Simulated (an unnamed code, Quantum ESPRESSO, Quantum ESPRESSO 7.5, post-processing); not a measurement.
# The basal face of Cd: relaxation and work function

How much does the work function of Cd(0001) depend on the functional?

Main program and level: Quantum ESPRESSO 7.5; plane-wave DFT, PBE, GBRV ultrasoft pseudopotentials (geometry and cross-check by the unnamed code with PAW datasets; geometry under PBE).

**Measured values to reproduce.**

“Anisotropic work function of elemental crystals” (2019, arxiv:1902.07811) quotes from earlier work for Cd (polycrystalline sample, no single face): work function, loosely compared (polycrystalline sample, no single face) 4.08 eV.

This is a report of a sequence of runs, with most program output left out.

### Step 1. The starting structure

The cell holds 6 atoms: 6 Cd. Cell: a = 2.980 Å, b = 2.980 Å, c = 30.051 Å, α = 90.0°, β = 90.0°, γ = 60.0°. It derives from Cd. Vacuum lies along c.

### Step 2. Geometry from the unnamed code of (0001)

A relaxation in the unnamed code fixes the structure of this slab for the runs on it.

input.yaml

```yaml
crystal:
  lattice:
    - [2.98, 0.0, 0.0]
    - [1.49, 2.5807557033, 0.0]
    - [0.0, 0.0, 30.0507]
  atoms:
    - { symbol: Cd, position: [0.6666666667, 0.6666666667, 0.2662167603] }
    - { symbol: Cd, position: [0.0, 0.0, 0.3597300562] }
    - { symbol: Cd, position: [0.6666666667, 0.6666666667, 0.4532433521] }
    - { symbol: Cd, position: [0.0, 0.0, 0.5467566479] }
    - { symbol: Cd, position: [0.6666666667, 0.6666666667, 0.6402699438] }
    - { symbol: Cd, position: [0.0, 0.0, 0.7337832397] }
kpoints:
  mp_grid: { grid: [12, 12, 1] }
hamiltonian:
  xc: pbe
scf:
  occupations: { method: fermi_dirac, width: 0.1 }
  convergence: { dr2_threshold: 1.0e-08 }
efield:
  axis: 3
  dipole_correction: true
  ramp_position: 0.97
  ramp_width: 0.04
relax:
  f_tol: 0.01
  constraints: [{ sites: [2, 3] }]
output:
  write_potential: true
  write_density: true
  volumetric_format: npy
```

On the command line:

```bash
> dft run input.yaml --threads 4 --pin off --max-ram 8192MiB --backend cpu --events-out ev --progress --plain --runs-dir out
```

Elapsed: 23 s, on 4 threads of Arm Neoverse V1, shared host; peak memory 0.73 GiB.

The steps of the relaxation:

```csv
step,energy less that of the first step (eV),largest force component (eV/Å)
1,0.0000,0.1212
2,-0.0296,0.0219
3,-0.0324,0.0037
```

Forces are held to the 6 operations that the run works with; a distortion that breaks them can't arise in this run.

The atoms that moved most (Å):

| atom | dx | dy | dz | length |
| --- | --- | --- | --- | --- |
| Cd1 | 0.000 | 0.000 | -0.267 | 0.267 |
| Cd6 | 0.000 | 0.000 | 0.267 | 0.267 |
| Cd5 | 0.000 | 0.000 | 0.158 | 0.158 |
| Cd2 | 0.000 | 0.000 | -0.158 | 0.158 |

Final coordinates:

```xyz
6
Lattice="2.9800 0.0000 0.0000 1.4900 2.5808 0.0000 0.0000 0.0000 30.0507" Properties=species:S:1:pos:R:3
Cd    2.9800    1.7205    7.7333
Cd    0.0000    0.0000   10.6520
Cd    2.9800    1.7205   13.6203
Cd    0.0000    0.0000   16.4304
Cd    2.9800    1.7205   19.3987
Cd    0.0000    0.0000   22.3174
```

The relaxation lowers the energy by 5 meV an atom. Held were the atoms numbered 3 and 4; the forces quoted are those on the free ones.

Numbers from this step:

* free energy: -49526.5493 eV
* energy at zero smearing: -49526.5245 eV
* smearing term TS: 0.04956 eV
* Fermi energy: 6.614 eV
* symmetry operations: 6
* work function of the upper face: 3.788 eV
* work function of the lower face: 3.788 eV
* dipole along the normal: 4.08e-6 e·Å

### Step 3. Ground state of (0001), PBE

Both faces of the slab are alike, so a plain periodic cell serves and symmetry is kept.

Level of this step: plane-wave DFT, PBE, GBRV ultrasoft pseudopotentials (Quantum ESPRESSO 7.5).

0001.pbe.in

```
&control
  prefix = '0001.pbe'
  outdir = './out'
  pseudo_dir = './pseudo'
  calculation = 'scf'
  tprnfor = .true.
/
&system
  ibrav = 0
  nat = 6
  ntyp = 1
  ecutwfc = 40
  ecutrho = 200
  occupations = 'smearing'
  smearing = 'mv'
  degauss = 0.02
/
&electrons
  conv_thr = 1e-07
  mixing_beta = 0.4
  electron_maxstep = 120
  mixing_mode = 'local-TF'
/
ATOMIC_SPECIES
  Cd  112.4140  cd_pbe_v1.uspp.F.UPF
CELL_PARAMETERS angstrom
  2.98000000001292 0.00000000000000 0.00000000000000
  1.49000000000646 2.58075570328881 0.00000000000000
  0.00000000000000 0.00000000000000 30.05070000000000
ATOMIC_POSITIONS crystal
  Cd  0.666666666667 0.666666666667 0.257341309353
  Cd  -0.000000000000 0.000000000000 0.354467647056
  Cd  0.666666666667 0.666666666667 0.453243352100
  Cd  0.000000000000 0.000000000000 0.546756647900
  Cd  0.666666666667 0.666666666667 0.645532353526
  Cd  -0.000000000000 0.000000000000 0.742658680562
K_POINTS automatic
  12 12 1 0 0 0
```

On the command line:

```bash
> OMP_NUM_THREADS=1 mpirun -n 4 pw.x -nk 4 -in 0001.pbe.in > 0001.pbe.out
```

Read from the output:

| Quantity | Value |
| --- | --- |
| free energy | -9365.2408 eV |
| Fermi energy | 4.952 eV |

### Step 4. Electrostatic potential of (0001)

plot_num = 11 writes the bare and Hartree potential. It leaves out exchange and correlation, which fade slowly, so it flattens close to the surface.

0001.pbe.pot.in

```
&inputpp
  prefix = '0001.pbe'
  outdir = './out'
  filplot = '0001.pbe.pot.dat'
  plot_num = 11
/
```

On the command line:

```bash
> OMP_NUM_THREADS=1 mpirun -n 4 pp.x -in 0001.pbe.pot.in > 0001.pbe.pot.out
```

Read from the output:

* work function of the upper face: 3.786 eV
* slope of the potential above: 7.15e-4 eV/Å
* upper vacuum line continued to the top atoms, over the Fermi level: 3.782 eV
* work function of the lower face: 3.786 eV
* slope of the potential below: -4.53e-4 eV/Å
* lower vacuum line continued to the bottom atoms, over the Fermi level: 3.784 eV

The potential energy, planar mean oscillates, so the rows of the table below give means over windows of 2.93 Å about each position, cut where the curve ends. Its maxima inside the range that stand out by 2 % of the span (Å: eV): 9.2: 1.48, 12.1: 1.58, 15.0: 1.05, 18.0: 1.58, 20.9: 1.48. Its minima: 7.7: -14.0, 10.7: -14.1, 13.6: -14.3, 16.4: -14.3, 19.4: -14.1, 22.3: -14.0.

Electrostatic potential energy of an electron; zero at the Fermi level. Potential energy, planar mean against z; means over each step:

z (Å), potential energy, planar mean (eV) and a bar from the least value:
```
     1.47        3.8 ##############################
     4.40        3.7 ##############################
     7.33       -5.1 ##
    10.26       -5.6 #
    13.19       -5.6 #
    16.12       -5.8 
    19.05       -5.5 #
    21.98       -5.5 #
    24.91        3.4 #############################
    27.84        3.8 ##############################
```

### Step 5. Ground state of (0001), LDA

The same atoms under a second functional.

Level of this step: plane-wave DFT, LDA, GBRV ultrasoft pseudopotentials (Quantum ESPRESSO 7.5).

0001.lda.in is the input of step 3 with these lines changed:

```diff
@@ -1,3 +1,3 @@
 &control
-  prefix = '0001.pbe'
+  prefix = '0001.lda'
   outdir = './out'
@@ -24,3 +24,3 @@
 ATOMIC_SPECIES
-  Cd  112.4140  cd_pbe_v1.uspp.F.UPF
+  Cd  112.4140  cd_lda_v1.uspp.F.UPF
 CELL_PARAMETERS angstrom
```

On the command line:

```bash
> OMP_NUM_THREADS=1 mpirun -n 4 pw.x -nk 4 -in 0001.lda.in > 0001.lda.out
```

This step gave:

```
free energy  : -9348.1449 eV
Fermi energy : 4.551 eV
```

### Step 6. Potential by pp.x of (0001)

0001.lda.pot.in

```
&inputpp
  prefix = '0001.lda'
  outdir = './out'
  filplot = '0001.lda.pot.dat'
  plot_num = 11
/
```

On the command line:

```bash
> OMP_NUM_THREADS=1 mpirun -n 4 pp.x -in 0001.lda.pot.in > 0001.lda.pot.out
```

This step gave:

```
work function of the upper face                                       : 4.135 eV
slope of the potential above                                          : 5.01e-4 eV/Å
upper vacuum line continued to the top atoms, over the Fermi level    : 4.132 eV
work function of the lower face                                       : 4.135 eV
slope of the potential below                                          : -3.13e-4 eV/Å
lower vacuum line continued to the bottom atoms, over the Fermi level : 4.133 eV
```

On (0001) the work function under LDA lies +0.35 eV from PBE's.

### Step 7. The series side by side

All levels:

```csv
level,work function (eV),"unnamed code, PBE (eV)"
"(0001), PBE",3.786,3.788
"(0001), LDA",4.135,-
```

### Step 8. Worked from the printed numbers

For (0001) under PBE, on the run's own zero: φ = 8.738 − (4.952) = 3.786 eV.

### Step 9. What came out

| Quantity | Value |
| --- | --- |
| work function of (0001), PBE | 3.79 eV |
| work function of (0001), LDA | 4.13 eV |

**Reading.** Under PBE the work function is 3.79 eV on (0001). LDA lies +0.35 eV from PBE on the same atoms. The top two spacings change by +3.9 and +5.6 % on (0001). The unnamed code, with Fermi-Dirac smearing and its own datasets, agrees within 0.00 eV under PBE. The slabs are thin and unreconstructed, at the tabulated lattice constant; thickness and mesh leave some 0.05 to 0.1 eV open.

Comparison with the measured values:

| quantity | measured | (0001), PBE |
| --- | --- | --- |
| work function, loosely compared (polycrystalline sample, no single face) (eV) | 4.08 | 3.79 (-0.29 eV) |

Measured values from arxiv:1902.07811 (2019).

How well it matches: The work function, set beside that of the polycrystal, is off by -0.29 eV. A polycrystal averages over faces, so this is a loose comparison.

[Logs are printed without paths, hosts, clocks, repeated set-up lines and the standing remarks that a program may print on its own settings, such as how far it seeks lower states.]

[Hosts, paths, dates, database ids (printed as entryN), source tags and the programs' standing remarks are cut or masked in the printed files.]

[Maps of the electrostatic potential energy from the unnamed code leave out the sawtooth potential of an applied field or a dipole correction, so their vacuum need not be flat; planar profiles and work functions include it.]
